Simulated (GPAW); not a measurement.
# A GW chain in GPAW: MoSe2 (P6_3/mmc)

How does a plane-wave GW calculation on MoSe2 (P6_3/mmc) run from the first input to the gap?

Method: PBE and many-body steps on it, plane waves, in GPAW 26.7.0.

The database entry behind the starting cell has ideal inner coordinates that were not refined, so it need not match the best structure at ambient conditions.

## Step 1: The starting structure

The structure is hexagonal, space group P6_3/mmc (No. 194). The conventional cell has a = 3.288 Å, b = 3.288 Å, c = 12.900 Å, α = 90.00°, β = 90.00°, γ = 120.00°. Mo has 6 Se at 2.49 Å nearest. Nearest to Se lie 3 Mo at 2.49 Å. Farther neighbours and most contacts between anions are not listed.

The cell and positions come from the Crystallography Open Database and are kept as given unless a step says otherwise.

## Step 2: Ground state

This step: GPAW 26.7.0; DFT, PBE, plane waves, PAW.

The ground-state density comes first.

run.py reads:

```python
import json
import numpy as np
from gpaw.mpi import world
from ase import Atoms
from gpaw import GPAW, PW, FermiDirac

atoms = Atoms(['Mo', 'Mo', 'Se', 'Se', 'Se', 'Se'],
    cell=[[3.2880000000, 0.0000000000, 0.0000000000],
      [-1.6440000000, 2.8474915276, 0.0000000000],
      [0.0000000000, 0.0000000000, 12.9000000000]],
    scaled_positions=[[0.3333333333, 0.6666666667, 0.2500000000],
      [0.6666666667, 0.3333333333, 0.7500000000],
      [0.3333333333, 0.6666666667, 0.6250000000],
      [0.6666666667, 0.3333333333, 0.1250000000],
      [0.3333333333, 0.6666666667, 0.8750000000],
      [0.6666666667, 0.3333333333, 0.3750000000]],
    pbc=(True, True, True))
calc = GPAW(mode=PW(450),
    xc='PBE',
    kpts={'size': (9, 9, 2), 'gamma': True},
    occupations=FermiDirac(0.001),
    nbands=-9,
    convergence={'density': 1e-6, 'bands': -3},
    maxiter=100,
    txt='gs.txt')
atoms.calc = calc
res = {'energy': atoms.get_potential_energy()}
kpts = calc.get_ibz_k_points()
res['kpts'] = kpts
res['eigenvalues'] = [calc.get_eigenvalues(kpt=k) for k in range(len(kpts))]
res['n_electrons'] = calc.get_number_of_electrons()
calc.write('gs.gpw')

if world.rank == 0:
    with open('result.json', 'w') as f:
        json.dump(res, f, default=lambda x: x.tolist())
```

Run with:

```
mpirun -n 4 gpaw python run.py
```

Numbers of over 12 decimals in the logs are rounded to 6 here.

What it wrote:

```text
__  _  _
 | _ |_)|_||  |
 |__||  | ||/\| - 26.7.0

Input parameters:
  mode=PW(ecut=450.000000),
  convergence={'density': 1e-06, 'bands': -3},
  kpts=MonkhorstPack(size=(9, 9, 2), gamma=True),
  maxiter=100,
  nbands=-9,
  occupations=Occupations(name='fermi-dirac', width=0.001, fixmagmom=False),
  xc=XC(name='PBE')
  [... matrices ...]
Diagonalizing LCAO Hamiltonian
Converting LCAO to pw mode

        Se

           Mo

        Se

           Se

        Mo

           Se

Atoms  # Å, Bohr magnetons
|   | symbol |         x |        y |         z |    initial magnetic moments |
| 0 |     Mo | -0.000000 | 1.898328 |  3.225000 | ( 0.0000,  0.0000,  0.0000) |
| 1 |     Mo |  1.644000 | 0.949164 |  9.675000 | ( 0.0000,  0.0000,  0.0000) |
| 2 |     Se | -0.000000 | 1.898328 |  8.062500 | ( 0.0000,  0.0000,  0.0000) |
| 3 |     Se |  1.644000 | 0.949164 |  1.612500 | ( 0.0000,  0.0000,  0.0000) |
| 4 |     Se | -0.000000 | 1.898328 | 11.287500 | ( 0.0000,  0.0000,  0.0000) |
| 5 |     Se |  1.644000 | 0.949164 |  4.837500 | ( 0.0000,  0.0000,  0.0000) |

Unit cell  # Å
| periodic |         x |        y |         z |   lengths |     angles |
|      yes |  3.288000 | 0.000000 |  0.000000 |  3.288000 |  90.000000 |
|      yes | -1.644000 | 2.847492 |  0.000000 |  3.288000 |  90.000000 |
|      yes |  0.000000 | 0.000000 | 12.900000 | 12.900000 | 120.000000 |

Number of symmetries: 12
Symmetry operations  # r_c * U_cc + t_c -> r_c
|    | kind |            matrix            |
|  0 |  σ   |  1, 1, 0,  0,-1, 0,  0, 0, 1 |
|  1 |  S6  |  1, 1, 0, -1, 0, 0,  0, 0,-1 |
|  2 |  E   |  1, 0, 0,  0, 1, 0,  0, 0, 1 |
|  3 |  C2  |  1, 0, 0, -1,-1, 0,  0, 0,-1 |
|  4 |  C2  |  0, 1, 0,  1, 0, 0,  0, 0,-1 |
|  5 |  C3  |  0, 1, 0, -1,-1, 0,  0, 0, 1 |
|  6 |  S6  |  0,-1, 0,  1, 1, 0,  0, 0,-1 |
|  7 |  σ   |  0,-1, 0, -1, 0, 0,  0, 0, 1 |
|  8 |  σ   | -1, 0, 0,  1, 1, 0,  0, 0, 1 |
|  9 |  i   | -1, 0, 0,  0,-1, 0,  0, 0,-1 |
| 10 |  C3  | -1,-1, 0,  1, 0, 0,  0, 0, 1 |
| 11 |  C2  | -1,-1, 0,  0, 1, 0,  0, 0,-1 |

BZ-sampling:
  Number of BZ points: 162
  Number of IBZ points: 24

  Monkhorst-Pack size: [9, 9, 2]
  Monkhorst-Pack shift: [0.0, 0.0, 0.25]

K-points  # in reciprocal-cell coordinates
|     |                                coordinates |     weight |
|   0 | (  0.00000000,   0.00000000,   0.00000000) | 0.00617284 |
|   1 | (  0.00000000,   0.00000000,   0.50000000) | 0.00617284 |
|   2 | (  0.11111111,   0.00000000,   0.00000000) | 0.03703704 |
|   3 | (  0.11111111,   0.00000000,   0.50000000) | 0.03703704 |
|   4 | (  0.22222222,  -0.11111111,   0.00000000) | 0.03703704 |
|   5 | (  0.22222222,  -0.11111111,   0.50000000) | 0.03703704 |
|   6 | (  0.22222222,   0.00000000,   0.00000000) | 0.03703704 |
|   7 | (  0.22222222,   0.00000000,   0.50000000) | 0.03703704 |
|   8 | (  0.33333333,  -0.11111111,   0.00000000) | 0.07407407 |
|   9 | (  0.33333333,  -0.11111111,   0.50000000) | 0.07407407 |
| ... |                                            |            |
|  23 | (  0.44444444,   0.44444444,   0.50000000) | 0.03703704 |

Plane wave coefficients: 2630
Cutoff: 450.000000 eV

Spin-components: 1 (collinear spins)
Bands:           35
Projectors:      32
Spin-degeneracy: 2
Datatype:        complex128

  Storage: CPU
  Wave functions: 35_280_000 bytes (8_820_000 per core)
  Projectors: 26_208_000 bytes (6_552_000 per core)
  [... matrices ...]
Parallelization:
  kpt:    4
  domain: 1
  band:   1

Density:
  Valence electrons: 52.0
  Components: 1
  Grid points: [18 18 64]
  Charge: 0.0  # |e|

Potential:
  Grid points: [18 18 64]

species:
  Mo:
    name:    Molybdenum
    Z:       42.0
    valence: 14
    core:    28
    charge:  0.0  # [|e|]
    compensation charges:
      type: gauss
      rc: 0.38  # [Å]
      lmax: 2
    cutoffs:
      filter: 2.16  # [Å]
      core: 1.42  # [Å]
    projectors
    | kind |    occ | energy [eV] | rcut [Å] |
    |   4s |  2.000 |     -64.307 |    1.238 |
    |   5s |  1.000 |      -4.084 |    1.238 |
    |   4p |  6.000 |     -38.491 |    1.296 |
    |   5p |  0.000 |      -1.044 |    1.296 |
    |   4d |  5.000 |      -3.754 |    1.296 |
    |    d |        |      23.458 |    1.296 |

    Using partial waves for Mo as LCAO basis

  Se:
    name:    Selenium
    Z:       34.0
    valence: 6
    core:    28
    charge:  0.0  # [|e|]
    compensation charges:
      type: gauss
      rc: 0.27  # [Å]
      lmax: 2
    cutoffs:
      filter: 1.77  # [Å]
      core: 2.67  # [Å]
    projectors
    | kind |    occ | energy [eV] | rcut [Å] |
    |   4s |  2.000 |     -17.277 |    0.847 |
    |   4p |  4.000 |      -6.512 |    1.005 |
    |    s |        |       9.935 |    0.847 |
    |    p |        |      20.699 |    1.005 |
    |    d |        |       0.000 |    0.847 |

    Using partial waves for Se as LCAO basis

Reference energy: -484682.273785  # eV

eigensolver:
  PPCG
  Converge bands: -3
  niter=2

density mixing:
  MSR1-Mixer
  Pratt-step length: 0.05
  Maximum mixing coefficient: 0.75
  Old densities: 10
  SVD Regularization: 0.005
  Good broyden scale: 1.0
  Trust region scale: 1.0
  Backstep threshold: 4.0
  History deletion threshold: 6.0
  Fourier metric: weight=20.0, sigma=0.015

occupation numbers:
  Fermi-Dirac:
    width: 0.0010  # eV

poisson solver:
  ecut: 3600.000000  # eV

xc functional:
  name: PBE with 2 nearest neighbor stencil

Initialization done in: 3.151 s

convergence criteria:
- Maximum integral of absolute [dens]ity change: 1e-06 electrons / valence electron
- Maximum [total energy] change in last 3 cyles: 0.0005 eV / valence electron
- Maximum integral of absolute [eigenst]ate change: 4e-08 eV^2 / valence electron
maximum number of iterations: 100

SCF iterations
|iter     |     time |      energy | eigst |  dens |
|iter:   1|  |  -42.469825 | +0.59 |       |
|iter:   2|  |  -41.780593 | -1.15 | -1.03 |
|iter:   3|  |  -40.446290 | -1.04 | -1.10 |
|iter:   4|  |  -40.335672 | -1.70 | -1.46 |
|iter:   5|  |  -40.339020 | -2.55 | -1.86 |
|iter:   6|  |  -40.333631c| -3.02 | -2.25 |
|iter:   7|  |  -40.333695c| -4.76 | -3.15 |
|iter:   8|  |  -40.333861c| -4.16 | -3.53 |
|iter:   9|  |  -40.333682c| -4.48 | -3.26 |
|iter:  10|  |  -40.333682c| -6.34 | -4.39 |
|iter:  11|  |  -40.333682c| -7.84c| -4.84 |
|iter:  12|  |  -40.333682c| -8.47c| -5.64 |
|iter:  13|  |  -40.333682c| -9.13c| -6.16c|

Converged in 13 steps
SCF loop duration: 13.670 s (1.052 s/step)
Energy contributions relative to reference atoms: (reference = -484682.273785)
  [... matrices ...]
Energy contributions:
  Kinetic:          29.451793
  Coulomb:         -35.571813
  Zero:             -0.787025
  External:          0.000000
  Xc:              -33.426637
  Entropy:          -0.000000
  Spinorbit:         0.000000
  ----------------------------
  Free energy:     -40.333682
  Extrapolated:    -40.333682

dipole moment: (0.000025, 0.000043, 0.000193)  # |e|*Ang

Fermi level: 9.215
Eigenvalues  # (at kpt = [0.000, 0.000, 0.000])
| band index |      eig [eV] | occ [0-2] |
|          0 |       -52.893 |     2.000 |
|        ... |               |           |
|         18 |         5.536 |     2.000 |
|         19 |         6.592 |     2.000 |
|         20 |         6.592 |     2.000 |
|         21 |         6.631 |     2.000 |
|         22 |         6.631 |     2.000 |
|         23 |         7.366 |     2.000 |
|         24 |         7.571 |     2.000 |
|         25 |         8.447 |     2.000 |
|         26 |        10.848 |     0.000 |
[...]
|         30 |        11.133 |     0.000 |
|         31 |        11.133 |     0.000 |
|         32 |        11.307 |     0.000 |
|         33 |        11.307 |     0.000 |
|         34 |        13.651 |     0.000 |

Gap: 0.869 eV
Transition (v -> c):
  (s=0, k=0, n=25, [0.00, 0.00, 0.00]) -> (s=0, k=12, n=26, [0.33, 0.33, 0.00])
Direct/indirect transitions are different
Direct gap: 1.361 eV
Transition at: (s=0, k=12, n=25, [0.33, 0.33, 0.00])
# Writing to gs.gpw (mode='')
  [... matrices ...]
```

Run time: 19 s. Hardware: 4 MPI ranks of Intel Xeon Platinum 8259CL at 2.50GHz (Skylake/Cascade Lake), shared host; peak memory 0.82 GiB.

Numbers from this step:

* total energy: -40.33 eV
* gap: 0.8685 eV
* k of the valence top: 0, 0, 0
* k of the conduction bottom: 0.3333, 0.3333, 0
* least direct gap: 1.361 eV

The gap is indirect, with the least direct gap 0.49 eV higher.

## Step 3: Bands along the symmetry lines

The cheap functional maps the bands first; the places of the edges decide which points the dearer methods must see.

run.py reads:

```python
import json
import numpy as np
from gpaw.mpi import world
from gpaw import GPAW

path = [[0.000000, 0.000000, 0.000000],
    [0.062500, 0.000000, 0.000000],
    [0.125000, 0.000000, 0.000000],
    [0.187500, 0.000000, 0.000000],
    [0.250000, 0.000000, 0.000000],
    [0.312500, 0.000000, 0.000000],
    [0.375000, 0.000000, 0.000000],
    [0.437500, 0.000000, 0.000000],
    [0.500000, 0.000000, 0.000000],
    [0.479167, 0.041667, 0.000000],
    [0.458333, 0.083333, 0.000000],
    [0.437500, 0.125000, 0.000000],
    [0.416667, 0.166667, 0.000000],
    [0.395833, 0.208333, 0.000000],
    [0.375000, 0.250000, 0.000000],
    [0.354167, 0.291667, 0.000000],
    [0.333333, 0.333333, 0.000000],
    [0.291667, 0.291667, 0.000000],
    [0.250000, 0.250000, 0.000000],
    [0.208333, 0.208333, 0.000000],
    [0.166667, 0.166667, 0.000000],
    [0.125000, 0.125000, 0.000000],
    [0.083333, 0.083333, 0.000000],
    [0.041667, 0.041667, 0.000000],
    [0.000000, 0.000000, 0.000000],
    [0.000000, 0.000000, 0.062500],
    [0.000000, 0.000000, 0.125000],
    [0.000000, 0.000000, 0.187500],
    [0.000000, 0.000000, 0.250000],
    [0.000000, 0.000000, 0.312500],
    [0.000000, 0.000000, 0.375000],
    [0.000000, 0.000000, 0.437500],
    [0.000000, 0.000000, 0.500000],
    [0.062500, 0.000000, 0.500000],
    [0.125000, 0.000000, 0.500000],
    [0.187500, 0.000000, 0.500000],
    [0.250000, 0.000000, 0.500000],
    [0.312500, 0.000000, 0.500000],
    [0.375000, 0.000000, 0.500000],
    [0.437500, 0.000000, 0.500000],
    [0.500000, 0.000000, 0.500000],
    [0.479167, 0.041667, 0.500000],
    [0.458333, 0.083333, 0.500000],
    [0.437500, 0.125000, 0.500000],
    [0.416667, 0.166667, 0.500000],
    [0.395833, 0.208333, 0.500000],
    [0.375000, 0.250000, 0.500000],
    [0.354167, 0.291667, 0.500000],
    [0.333333, 0.333333, 0.500000],
    [0.291667, 0.291667, 0.500000],
    [0.250000, 0.250000, 0.500000],
    [0.208333, 0.208333, 0.500000],
    [0.166667, 0.166667, 0.500000],
    [0.125000, 0.125000, 0.500000],
    [0.083333, 0.083333, 0.500000],
    [0.041667, 0.041667, 0.500000],
    [0.000000, 0.000000, 0.500000],
    [0.500000, 0.000000, 0.500000],
    [0.500000, 0.000000, 0.437500],
    [0.500000, 0.000000, 0.375000],
    [0.500000, 0.000000, 0.312500],
    [0.500000, 0.000000, 0.250000],
    [0.500000, 0.000000, 0.187500],
    [0.500000, 0.000000, 0.125000],
    [0.500000, 0.000000, 0.062500],
    [0.500000, -0.000000, 0.000000],
    [0.333333, 0.333333, 0.500000],
    [0.333333, 0.333333, 0.437500],
    [0.333333, 0.333333, 0.375000],
    [0.333333, 0.333333, 0.312500],
    [0.333333, 0.333333, 0.250000],
    [0.333333, 0.333333, 0.187500],
    [0.333333, 0.333333, 0.125000],
    [0.333333, 0.333333, 0.062500],
    [0.333333, 0.333333, 0.000000]]
calc = GPAW('gs.gpw').fixed_density(kpts=path,
    symmetry='off',
    nbands=36,
    convergence={'bands': 32},
    txt='bands.txt')
res = {}
kpts = calc.get_ibz_k_points()
res['kpts'] = kpts
res['eigenvalues'] = [calc.get_eigenvalues(kpt=k) for k in range(len(kpts))]
res['n_electrons'] = calc.get_number_of_electrons()

if world.rank == 0:
    with open('result.json', 'w') as f:
        json.dump(res, f, default=lambda x: x.tolist())
```

Run with:

```
mpirun -n 4 gpaw python run.py
```

What it wrote:

```text
Diagonalizing LCAO Hamiltonian
Converting LCAO to pw mode
convergence criteria:
- Maximum integral of absolute [eigenst]ate change: 4e-08 eV^2 / valence electron
maximum number of iterations: 100

SCF iterations
|iter     |     time |      energy | eigst |  dens |
|iter:   1|  |             | +0.43 |       |
|iter:   2|  |             | -1.15 |       |
|iter:   3|  |             | -2.36 |       |
[...]
|iter:   9|  |             | -6.74 |       |
|iter:  10|  |             | -7.28 |       |
|iter:  11|  |             | -7.99c|       |
SCF steps: 11
  __  _  _
 | _ |_)|_||  |
 |__||  | ||/\| - 26.7.0

Input parameters:
  mode=PW(ecut=450.000000),
  convergence={'bands': 32},
  gpts=array([18, 18, 64]),
  kpts=KPoints(kpts=array([[ 0.      ,  0.      ,  0.      ],
         [ 0.0625  ,  0.      ,  0.      ],
         [ 0.125   ,  0.      ,  0.      ],
         [ 0.1875  ,  0.      ,  0.      ],
[...]
[ 0.479167,  0.041667,  0.      ],
         [ 0.458333,  0.083333,  0.      ],
[...]
[ 0.416667,  0.166667,  0.      ],
[...]
[ 0.5     ,  0.      ,  0.0625  ],
         [ 0.5     , -0.      ,  0.      ],
[...]
[ 0.333333,  0.333333,  0.125   ],
         [ 0.333333,  0.333333,  0.0625  ],
         [ 0.333333,  0.333333,  0.      ]])),
  maxiter=100,
  nbands=36,
  occupations=Occupations(name='fermi-dirac', width=0.001, fixmagmom=False),
  parallel={},
  symmetry=Symmetry(point_group=False, time_reversal=False),
  xc=XC(name='PBE')
```

Elapsed: 33 s, on 4 MPI ranks; peak memory 0.98 GiB.

Numbers from this step:

```
gap                        : 0.8685 eV
k of the valence top       : 0, 0, 0
k of the conduction bottom : 0.3333, 0.3333, 0
least direct gap           : 1.361 eV
```

The gap is 0.869 eV, as in the run before at this level.

The electronic bands at the labelled points (eV, zero at the top of the highest filled band):

```csv
point,band 23,band 24,band 25,band 26,band 27,band 28,band 29,band 30
Γ,-1.82,-1.08,-0.88,0.00,2.40,2.40,2.45,2.45
halfway,-2.09,-1.37,-1.33,-1.25,1.19,1.73,1.94,1.95
M,-1.41,-1.32,-1.21,-1.21,1.34,1.39,1.70,1.96
halfway,-2.50,-2.11,-0.94,-0.77,1.24,1.34,2.04,2.19
K,-2.45,-2.45,-0.66,-0.49,0.87,0.87,1.75,2.65
halfway,-1.55,-1.31,-1.30,-1.30,0.88,1.61,1.65,1.65
Γ,-1.82,-1.08,-0.88,0.00,2.40,2.40,2.45,2.45
halfway,-1.82,-1.64,-0.49,-0.05,2.41,2.41,2.44,2.44
A,-1.84,-1.84,-0.20,-0.20,2.42,2.42,2.42,2.42
halfway,-1.82,-1.82,-1.25,-1.25,1.51,1.51,1.83,1.83
L,-1.31,-1.31,-1.26,-1.26,1.36,1.36,1.85,1.85
halfway,-2.36,-2.36,-0.85,-0.85,1.29,1.29,2.09,2.09
H,-2.59,-2.59,-0.59,-0.59,0.87,0.87,2.20,2.20
halfway,-1.49,-1.49,-1.30,-1.30,1.19,1.19,1.74,1.74
A,-1.84,-1.84,-0.20,-0.20,2.42,2.42,2.42,2.42
jump to L,-1.31,-1.31,-1.26,-1.26,1.36,1.36,1.85,1.85
halfway,-1.38,-1.30,-1.24,-1.23,1.35,1.38,1.75,1.93
M,-1.41,-1.32,-1.21,-1.21,1.34,1.39,1.70,1.96
jump to H,-2.59,-2.59,-0.59,-0.59,0.87,0.87,2.20,2.20
halfway,-2.51,-2.51,-0.64,-0.52,0.87,0.87,1.88,2.57
K,-2.45,-2.45,-0.66,-0.49,0.87,0.87,1.75,2.65
```

## Step 4: Empty states on the mesh, 6×6×1 mesh, 284 bands

The sums over transitions need many empty states on a uniform mesh; this step solves for them.

run.py reads:

```python
import json
import numpy as np
from gpaw.mpi import world
from gpaw import GPAW

calc = GPAW('gs.gpw').fixed_density(kpts={'size': (6, 6, 1), 'gamma': True},
    parallel={'domain': 1, 'band': 1},
    txt='nscf.txt')
calc.diagonalize_full_hamiltonian(nbands=284)
calc.write('full.gpw', mode='all')
res = {}
kpts = calc.get_ibz_k_points()
res['kpts'] = kpts
res['eigenvalues'] = [calc.get_eigenvalues(kpt=k) for k in range(len(kpts))]
res['n_electrons'] = calc.get_number_of_electrons()

if world.rank == 0:
    with open('result.json', 'w') as f:
        json.dump(res, f, default=lambda x: x.tolist())
```

Run with:

```
mpirun -n 4 gpaw python run.py
```

What it wrote:

```text
Diagonalizing LCAO Hamiltonian
Converting LCAO to pw mode
convergence criteria:
- Maximum integral of absolute [eigenst]ate change: 4e-08 eV^2 / valence electron
maximum number of iterations: 100

SCF iterations
|iter     |     time |      energy | eigst |  dens |
|iter:   1|  |             | +0.45 |       |
|iter:   2|  |             | -1.08 |       |
|iter:   3|  |             | -2.23 |       |
[...]
|iter:   8|  |             | -6.57 |       |
|iter:   9|  |             | -7.34 |       |
|iter:  10|  |             | -7.82c|       |
SCF steps: 10
  __  _  _
 | _ |_)|_||  |
 |__||  | ||/\| - 26.7.0

Input parameters:
  mode=PW(ecut=450.000000),
  convergence={'density': 1e-06, 'bands': -3},
  gpts=array([18, 18, 64]),
  kpts=MonkhorstPack(size=(6, 6, 1), gamma=True),
  maxiter=100,
  nbands=35,
  occupations=Occupations(name='fermi-dirac', width=0.001, fixmagmom=False),
  parallel={'domain': 1, 'band': 1},
  xc=XC(name='PBE')
Matrix size: 2625x2625
# Writing to full.gpw (mode='all')
  [... matrices ...]

timing:  # [seconds]
  Total: 25.788  # ━━━━━━━━━━━━━━━━━━━━━━━━━━━━━━━━━━━━━━━━━━━━━━━━━━━━━━━━━━
```

Run time: 33 s. Hardware: 4 MPI ranks; peak memory 2.7 GiB.

Numbers from this step:

| Property | Result |
| --- | --- |
| gap | 0.8685 eV |
| k of the valence top | 0, 0, 0 |
| k of the conduction bottom | 0.3333, 0.3333, 0 |
| least direct gap | 1.361 eV |
| k points computed | 7 |
| lowest point of the top converged band, above the valence top | 83.8958 eV |

On this mesh the gap is 0.869 eV.

[end of part 1 of 2]

[Paths, hosts, dates, memory and timing lines, banners, echoed tables and standing remarks are left out of the program output.]

[Logs are printed without paths, hosts, clocks, repeated set-up lines and the standing remarks that a program may print on its own settings, such as how far it seeks lower states.]

[Runs of the session that timed out or met a known fault of the program may be left out.]

[Hosts, paths, dates, database ids (printed as entryN), source tags and the programs' standing remarks are cut or masked in the printed files.]
